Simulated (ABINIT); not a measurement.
# Beyond one shot: BaLiF3 (Pm-3m), part 2 of 3

Wanted: G0W0 and self-consistent gaps of BaLiF3 (Pm-3m), with the cost of the cycles.

ABINIT 10.8.3; LDA and many-body steps on it, plane waves. Known limits of the many-body steps: not at the basis limit; no spin-orbit coupling; coarse k mesh.

So far. Step 4 (G0W0): The gap on the mesh goes from 6.55 eV to 10.29 eV, a correction of +3.74 eV. Step 5 (QSGW, cycle 1): Against G0W0 in ABINIT (2×2×2 mesh, 43 bands, screening to 87.1 eV, Godby-Needs plasmon pole), the gap moves by +0.666 eV.

## (6) Screening, 2×2×2 mesh, 43 bands, screening to 87.1 eV

This step: RPA screening on LDA, plane waves, norm-conserving pseudopotentials.

The input, run.abi:

```
acell 3*1.0 Angstrom
rprim 
  3.988581640000 0.000000000000 0.000000000000
  0.000000000000 3.988581640000 0.000000000000
  0.000000000000 0.000000000000 3.988581640000
ntypat 3
znucl 56 3 9
natom 5
typat 1 2 3 3 3
xred 
  0.000000000000 0.000000000000 0.000000000000
  0.500000000000 0.500000000000 0.500000000000
  0.000000000000 0.500000000000 0.500000000000
  0.500000000000 0.500000000000 0.000000000000
  0.500000000000 0.000000000000 0.500000000000
pp_dirpath "pseudos"
pseudos "Ba.upf, Li.upf, F.upf"
ecut 36
ngkpt 2 2 2
nshiftk 1
shiftk 0 0 0
kptopt 1
chksymbreak 0
istwfk *1
occopt 1
irdwfk 1
optdriver 3
nband 43
ecuteps 3.2
inclvkb 2
awtr 1
symchi 1
gwcalctyp 28
mbpt_sciss 4.665 eV
nqptdm 1
qptdm 
  0 0 0
indata_prefix "in"
outdata_prefix "out"
tmpdata_prefix "tmp"
```

Started as:

```
> OMP_NUM_THREADS=1 mpirun -n 4 abinit run.abi > log
```

Output:

```text
.Version 10.8.3 of ABINIT. v10.8.2 released Aug 2026.

 Symmetries : space group Pm -3 m (#221); Bravais cP (primitive cubic)
[... echo of the input left out ...]
== DATASET  1 ==================================================================
-   mpi_nproc: 4, omp_nthreads: 1 (-1 if OMP is not activated)

--- !DatasetInfo
iteration_state: {dtset: 1, }
dimensions: {natom: 5, nkpt: 4, mband: 43, nsppol: 1, nspinor: 1, nspden: 1, mpw: 4468, }
cutoff_energies: {ecut:  36.0, pawecutdg:  -1.0, }
electrons: {nelect:   3.40000000E+01, charge:   0.00000000E+00, occopt:   1.00000000E+00, tsmear:   1.00000000E-02, }

 SCREENING: Calculation of the susceptibility and dielectric matrices

 Based on a program developped by R.W. Godby, V. Olevano, G. Onida, and L. Reining.
 Incorporated in ABINIT by V. Olevano, G.-M. Rignanese, and M. Torrent.
.Using double precision arithmetic ; gwpc =  8

[... cell and pseudopotentials left out ...]
--------------------------------------------------------------------------------

 ==== K-mesh for the wavefunctions ====
 Number of points in the irreducible wedge :     4
[... list of points left out ...]
 Together with 48 symmetry operations and time-reversal symmetry
 yields     8 points in the full Brillouin Zone.

 ==== Q-mesh for the screening function ====
 Number of points in the irreducible wedge :     4
[... list of points left out ...]
 Together with 48 symmetry operations and time-reversal symmetry
 yields     8 points in the full Brillouin Zone.

 setmesh: FFT mesh size selected  =    27x   27x   27
          total number of points  =        19683

 vcoul_init : cutoff-mode = AUXILIARY_FUNCTION
 q-points for optical limit:   1
     1)      0.000010    0.000020    0.000030

 Dielectric matrix will be calculated only for some
 selected q points provided by the user through the input variables
 nqptdm and qptdm

- screening: taking advantage of time-reversal symmetry
- Maximum band index for partially occupied states nbvw = 17
- Remaining bands to be divided among processors   nbcw = 26
- Number of bands treated by each node ~6

 rdqps: reading QP wavefunctions of the previous step
        looking for file in_QPS
 file not found, 1st iteration initialized with KS eigenelements

 screening : performing a first self-consistency
 update of the energies in W by a scissor operator
 applying a scissor operator of [eV] :   4.665

 Number of electrons calculated from density =   34.0000; Expected =   34.0000
 average of density, n =  0.079401
 r_s =    1.4433
 omega_plasma =   27.1812 [eV]

 calculating chi0 at frequencies [eV] :
  1    0.000000E+00    0.000000E+00
  2    0.000000E+00    2.718123E+01

--------------------------------------------------------------------------------
  q-point number  1        q = ( 0.000000, 0.000000, 0.000000) [r.l.u.]
--------------------------------------------------------------------------------
[... chi0 elements left out ...]
 For q-point:  0.000010 0.000020 0.000030
  dielectric constant =   2.2147
  dielectric constant without local fields =   2.3393

  Average fulfillment of the sum rule on Im[epsilon] for q-point    1 :     34.12  [%]
[... wings left out ...]
== END DATASET(S) ==============================================================
================================================================================

 -outvars: echo values of variables after computation  --------
           etotal      0.0000000000E+00
            nband          43
             nkpt           4
          spgroup         221
 [... the other variables as echoed above ...]

 Calculation completed.
```

It took 3.6 s on 4 MPI ranks of Arm Neoverse V2, shared host; peak memory 0.5 GiB; 14 s of CPU time.

Numbers from this step:

```yaml
eps_infinity_with_local_fields_on_this_mesh_along_the_program_s_q_direction: 2.215
the_same_without_local_fields: 2.339
plasma_frequency: 27.18 eV
plane_waves_in_the_screening_matrix: 123
```

This screening uses the functional's bands under a rigid shift, the mean opening of the cycle before.

## (7) Screening, 2×2×2 mesh, 43 bands, screening to 87.1 eV

This step: RPA screening on LDA from quasiparticle energies and orbitals, plane waves, norm-conserving pseudopotentials.

Changes to run.abi since step 6:

```diff
@@ -32,7 +32,9 @@
 symchi 1
+irdqps 1
 gwcalctyp 28
-mbpt_sciss 4.665 eV
-nqptdm 1
+nqptdm 3
 qptdm 
-  0 0 0
+  0.5000000000 0.0000000000 0.0000000000
+  0.5000000000 0.5000000000 0.0000000000
+  0.5000000000 0.5000000000 0.5000000000
 indata_prefix "in"
```

The input, mrgscr.stdin:

```
2
merged
q0_SCR
out_SCR
1
```

Started as:

```
> OMP_NUM_THREADS=1 mpirun -n 4 abinit run.abi > log; mrgscr < mrgscr.stdin
```

Output:

```text
.Version 10.8.3 of ABINIT. v10.8.2 released Aug 2026.

 Symmetries : space group Pm -3 m (#221); Bravais cP (primitive cubic)
[... echo of the input left out ...]
== DATASET  1 ==================================================================
-   mpi_nproc: 4, omp_nthreads: 1 (-1 if OMP is not activated)

--- !DatasetInfo
iteration_state: {dtset: 1, }
dimensions: {natom: 5, nkpt: 4, mband: 43, nsppol: 1, nspinor: 1, nspden: 1, mpw: 4468, }
cutoff_energies: {ecut:  36.0, pawecutdg:  -1.0, }
[...]
q-point number  1        q = ( 0.500000, 0.000000, 0.000000) [r.l.u.]
--------------------------------------------------------------------------------
[... chi0 elements left out ...]
  Average fulfillment of the sum rule on Im[epsilon] for q-point    2 :     45.78  [%]

--------------------------------------------------------------------------------
  q-point number  2        q = ( 0.500000, 0.500000, 0.000000) [r.l.u.]
--------------------------------------------------------------------------------
[... chi0 elements left out ...]
  Average fulfillment of the sum rule on Im[epsilon] for q-point    3 :     41.53  [%]

 [... 1 further q-points ...]
```

The job ended after 2.9 s (4 MPI ranks; peak memory 0.13 GiB).

This step gave:

- plasma frequency: 27.18 eV
- plane waves in the screening matrix: 123

This screening reads the quasiparticle levels of the cycle before.

## (8) QSGW, cycle 2

The corrected levels of the last cycle go back in.

This step: QSGW on LDA, plane waves, norm-conserving pseudopotentials.

Changes to run.abi since step 7:

```diff
@@ -26,12 +26,10 @@
 irdwfk 1
-optdriver 3
+optdriver 4
 nband 43
-ecuteps 3.2
-inclvkb 2
-awtr 1
-symchi 1
-irdqps 1
 gwcalctyp 28
-nqptdm 3
-qptdm 
+ecutsigx 36
+symsigma 0
+nkptgw 4
+kptgw 
+  0.0000000000 0.0000000000 0.0000000000
   0.5000000000 0.0000000000 0.0000000000
@@ -39,2 +37,11 @@
   0.5000000000 0.5000000000 0.5000000000
+bdgw 
+  6 26
+  6 26
+  6 26
+  6 26
+ecuteps 3.2
+irdscr 1
+ppmodel 1
+irdqps 1
 indata_prefix "in"
```

Started as:

```
> OMP_NUM_THREADS=1 mpirun -n 4 abinit run.abi > log
```

Output:

```text
.Version 10.8.3 of ABINIT. v10.8.2 released Aug 2026.

 Symmetries : space group Pm -3 m (#221); Bravais cP (primitive cubic)
[... echo of the input left out ...]
== DATASET  1 ==================================================================
-   mpi_nproc: 4, omp_nthreads: 1 (-1 if OMP is not activated)

--- !DatasetInfo
iteration_state: {dtset: 1, }
dimensions: {natom: 5, nkpt: 4, mband: 43, nsppol: 1, nspinor: 1, nspden: 1, mpw: 4468, }
cutoff_energies: {ecut:  36.0, pawecutdg:  -1.0, }
[...]
.  kptgw no:  2; Maximum DeltaE = (   0.385   0.000) for band index:  3
.  kptgw no:  3; Maximum DeltaE = (   0.335  -0.000) for band index:  2
.  kptgw no:  4; Maximum DeltaE = (   0.350  -0.000) for band index:  3

== END DATASET(S) ==============================================================
================================================================================

 -outvars: echo values of variables after computation  --------
           etotal      0.0000000000E+00
            nband          43
             nkpt           4
          spgroup         221
 [... the other variables as echoed above ...]

 Calculation completed.
```

Run time: 9.6 s. Hardware: 4 MPI ranks; peak memory 1.1 GiB.

Numbers from this step:

```yaml
quasiparticle_gap_on_the_mesh: 11.49 eV
gap_of_the_density_functional_on_the_mesh: 6.550 eV
k_of_the_valence_top: 0, 0, 0
k_of_the_conduction_bottom: 0, 0, 0
least_direct_quasiparticle_gap_on_the_computed_points: 11.49 eV
```

Against the cycle before, the gap moves by +0.534 eV.

## (9) Screening, 2×2×2 mesh, 43 bands, screening to 87.1 eV

This step: RPA screening on LDA, plane waves, norm-conserving pseudopotentials.

Changes to run.abi since step 8:

```diff
@@ -26,22 +26,13 @@
 irdwfk 1
-optdriver 4
+optdriver 3
 nband 43
+ecuteps 3.2
+inclvkb 2
+awtr 1
+symchi 1
 gwcalctyp 28
-ecutsigx 36
-symsigma 0
-nkptgw 4
-kptgw 
-  0.0000000000 0.0000000000 0.0000000000
-  0.5000000000 0.0000000000 0.0000000000
-  0.5000000000 0.5000000000 0.0000000000
-  0.5000000000 0.5000000000 0.5000000000
-bdgw 
-  6 26
-  6 26
-  6 26
-  6 26
-ecuteps 3.2
-irdscr 1
-ppmodel 1
-irdqps 1
+mbpt_sciss 5.221 eV
+nqptdm 1
+qptdm 
+  0 0 0
 indata_prefix "in"
```

Output:

```text
.Version 10.8.3 of ABINIT. v10.8.2 released Aug 2026.

 Symmetries : space group Pm -3 m (#221); Bravais cP (primitive cubic)
[... echo of the input left out ...]
== DATASET  1 ==================================================================
-   mpi_nproc: 4, omp_nthreads: 1 (-1 if OMP is not activated)

--- !DatasetInfo
iteration_state: {dtset: 1, }
dimensions: {natom: 5, nkpt: 4, mband: 43, nsppol: 1, nspinor: 1, nspden: 1, mpw: 4468, }
cutoff_energies: {ecut:  36.0, pawecutdg:  -1.0, }
[...]
[... chi0 elements left out ...]
 For q-point:  0.000010 0.000020 0.000030
  dielectric constant =   2.1789
  dielectric constant without local fields =   2.2985

  Average fulfillment of the sum rule on Im[epsilon] for q-point    1 :     34.80  [%]
[... wings left out ...]
== END DATASET(S) ==============================================================
================================================================================

 -outvars: echo values of variables after computation  --------
           etotal      0.0000000000E+00
            nband          43
             nkpt           4
          spgroup         221
 [... the other variables as echoed above ...]

 Calculation completed.
```

Run time: 3.6 s. Hardware: 4 MPI ranks; peak memory 0.5 GiB; 14 s of CPU time.

This step gave:

- ε∞ with local fields, on this mesh, along the program's q direction: 2.179
- the same without local fields: 2.299
- plasma frequency: 27.18 eV
- plane waves in the screening matrix: 123

This screening uses the functional's bands under a rigid shift, the mean opening of the cycle before.

## (10) Screening, 2×2×2 mesh, 43 bands, screening to 87.1 eV

This step: RPA screening on LDA from quasiparticle energies and orbitals, plane waves, norm-conserving pseudopotentials.

Changes to run.abi since step 9:

```diff
@@ -32,7 +32,9 @@
 symchi 1
+irdqps 1
 gwcalctyp 28
-mbpt_sciss 5.221 eV
-nqptdm 1
+nqptdm 3
 qptdm 
-  0 0 0
+  0.5000000000 0.0000000000 0.0000000000
+  0.5000000000 0.5000000000 0.0000000000
+  0.5000000000 0.5000000000 0.5000000000
 indata_prefix "in"
```

mrgscr.stdin is that of step 7.

Started as:

```
> OMP_NUM_THREADS=1 mpirun -n 4 abinit run.abi > log; mrgscr < mrgscr.stdin
```

Output:

```text
.Version 10.8.3 of ABINIT. v10.8.2 released Aug 2026.

 Symmetries : space group Pm -3 m (#221); Bravais cP (primitive cubic)
[... echo of the input left out ...]
== DATASET  1 ==================================================================
-   mpi_nproc: 4, omp_nthreads: 1 (-1 if OMP is not activated)

--- !DatasetInfo
iteration_state: {dtset: 1, }
dimensions: {natom: 5, nkpt: 4, mband: 43, nsppol: 1, nspinor: 1, nspden: 1, mpw: 4468, }
cutoff_energies: {ecut:  36.0, pawecutdg:  -1.0, }
[...]
q-point number  1        q = ( 0.500000, 0.000000, 0.000000) [r.l.u.]
--------------------------------------------------------------------------------
[... chi0 elements left out ...]
  Average fulfillment of the sum rule on Im[epsilon] for q-point    2 :     46.48  [%]

--------------------------------------------------------------------------------
  q-point number  2        q = ( 0.500000, 0.500000, 0.000000) [r.l.u.]
--------------------------------------------------------------------------------
[... chi0 elements left out ...]
  Average fulfillment of the sum rule on Im[epsilon] for q-point    3 :     42.13  [%]

 [... 1 further q-points ...]
```

It took 2.9 s on 4 MPI ranks; peak memory 0.13 GiB.

Numbers from this step:

| Property | Result |
| --- | --- |
| plasma frequency | 27.18 eV |
| plane waves in the screening matrix | 123 |

This screening reads the quasiparticle levels of the cycle before.

## (11) QSGW, cycle 3

This step: QSGW on LDA, plane waves, norm-conserving pseudopotentials.

Changes to run.abi since step 10:

```diff
@@ -26,12 +26,10 @@
 irdwfk 1
-optdriver 3
+optdriver 4
 nband 43
-ecuteps 3.2
-inclvkb 2
-awtr 1
-symchi 1
-irdqps 1
 gwcalctyp 28
-nqptdm 3
-qptdm 
+ecutsigx 36
+symsigma 0
+nkptgw 4
+kptgw 
+  0.0000000000 0.0000000000 0.0000000000
   0.5000000000 0.0000000000 0.0000000000
@@ -39,2 +37,11 @@
   0.5000000000 0.5000000000 0.5000000000
+bdgw 
+  6 26
+  6 26
+  6 26
+  6 26
+ecuteps 3.2
+irdscr 1
+ppmodel 1
+irdqps 1
 indata_prefix "in"
```

Started as:

```
> OMP_NUM_THREADS=1 mpirun -n 4 abinit run.abi > log
```

Output:

```text
.Version 10.8.3 of ABINIT. v10.8.2 released Aug 2026.

 Symmetries : space group Pm -3 m (#221); Bravais cP (primitive cubic)
[... echo of the input left out ...]
== DATASET  1 ==================================================================
-   mpi_nproc: 4, omp_nthreads: 1 (-1 if OMP is not activated)

--- !DatasetInfo
iteration_state: {dtset: 1, }
dimensions: {natom: 5, nkpt: 4, mband: 43, nsppol: 1, nspinor: 1, nspden: 1, mpw: 4468, }
cutoff_energies: {ecut:  36.0, pawecutdg:  -1.0, }
[...]
.  kptgw no:  2; Maximum DeltaE = (   0.047   0.000) for band index: 19
.  kptgw no:  3; Maximum DeltaE = (   0.048   0.000) for band index: 20
.  kptgw no:  4; Maximum DeltaE = (   0.045   0.000) for band index: 20

== END DATASET(S) ==============================================================
================================================================================

 -outvars: echo values of variables after computation  --------
           etotal      0.0000000000E+00
            nband          43
             nkpt           4
          spgroup         221
 [... the other variables as echoed above ...]

 Calculation completed.
```

The job ended after 9.7 s (4 MPI ranks; peak memory 1.1 GiB).

This step gave:

* quasiparticle gap on the mesh: 11.54 eV
* gap of the density functional on the mesh: 6.550 eV
* k of the valence top: 0, 0, 0
* k of the conduction bottom: 0, 0, 0
* least direct quasiparticle gap on the computed points: 11.54 eV

Against the cycle before, the gap moves by +0.049 eV.

## (12) Screening, 2×2×2 mesh, 43 bands, screening to 87.1 eV

This step: RPA screening on LDA, plane waves, norm-conserving pseudopotentials.

Changes to run.abi since step 11:

```diff
@@ -26,22 +26,13 @@
 irdwfk 1
-optdriver 4
+optdriver 3
 nband 43
+ecuteps 3.2
+inclvkb 2
+awtr 1
+symchi 1
 gwcalctyp 28
-ecutsigx 36
-symsigma 0
-nkptgw 4
-kptgw 
-  0.0000000000 0.0000000000 0.0000000000
-  0.5000000000 0.0000000000 0.0000000000
-  0.5000000000 0.5000000000 0.0000000000
-  0.5000000000 0.5000000000 0.5000000000
-bdgw 
-  6 26
-  6 26
-  6 26
-  6 26
-ecuteps 3.2
-irdscr 1
-ppmodel 1
-irdqps 1
+mbpt_sciss 5.278 eV
+nqptdm 1
+qptdm 
+  0 0 0
 indata_prefix "in"
```

Output:

```text
.Version 10.8.3 of ABINIT. v10.8.2 released Aug 2026.

 Symmetries : space group Pm -3 m (#221); Bravais cP (primitive cubic)
[... echo of the input left out ...]
== DATASET  1 ==================================================================
-   mpi_nproc: 4, omp_nthreads: 1 (-1 if OMP is not activated)

--- !DatasetInfo
iteration_state: {dtset: 1, }
dimensions: {natom: 5, nkpt: 4, mband: 43, nsppol: 1, nspinor: 1, nspden: 1, mpw: 4468, }
cutoff_energies: {ecut:  36.0, pawecutdg:  -1.0, }
[...]
[... chi0 elements left out ...]
 For q-point:  0.000010 0.000020 0.000030
  dielectric constant =   2.1754
  dielectric constant without local fields =   2.2944

  Average fulfillment of the sum rule on Im[epsilon] for q-point    1 :     34.86  [%]
[... wings left out ...]
== END DATASET(S) ==============================================================
================================================================================

 -outvars: echo values of variables after computation  --------
           etotal      0.0000000000E+00
            nband          43
             nkpt           4
          spgroup         221
 [... the other variables as echoed above ...]

 Calculation completed.
```

Run time: 3.7 s. Hardware: 4 MPI ranks; peak memory 0.5 GiB; 14 s of CPU time.

This step gave:

- ε∞ with local fields, on this mesh, along the program's q direction: 2.175
- the same without local fields: 2.294
- plasma frequency: 27.18 eV
- plane waves in the screening matrix: 123

This screening uses the functional's bands under a rigid shift, the mean opening of the cycle before.

(Continued in part 3 of 3.)

[Paths, hosts, dates, memory and timing lines, banners, echoed tables and standing remarks are left out of the program output.]

[Logs are printed without paths, hosts, clocks, repeated set-up lines and the standing remarks that a program may print on its own settings, such as how far it seeks lower states.]

[Runs of the session that timed out or met a known fault of the program may be left out.]

[Hosts, paths, dates, database ids (printed as entryN), source tags and the programs' standing remarks are cut or masked in the printed files.]

[G0W0 gaps are taken among the corrected bands and points alone; a level outside them can change the order at an edge.]

[Where the unnamed code stands beside ABINIT at settings called matched, ABINIT's density can come from a denser mesh and the files from another edition; pairs whose starting gaps differed by over 0.03 eV were left out, so agreement reads better than it is.]
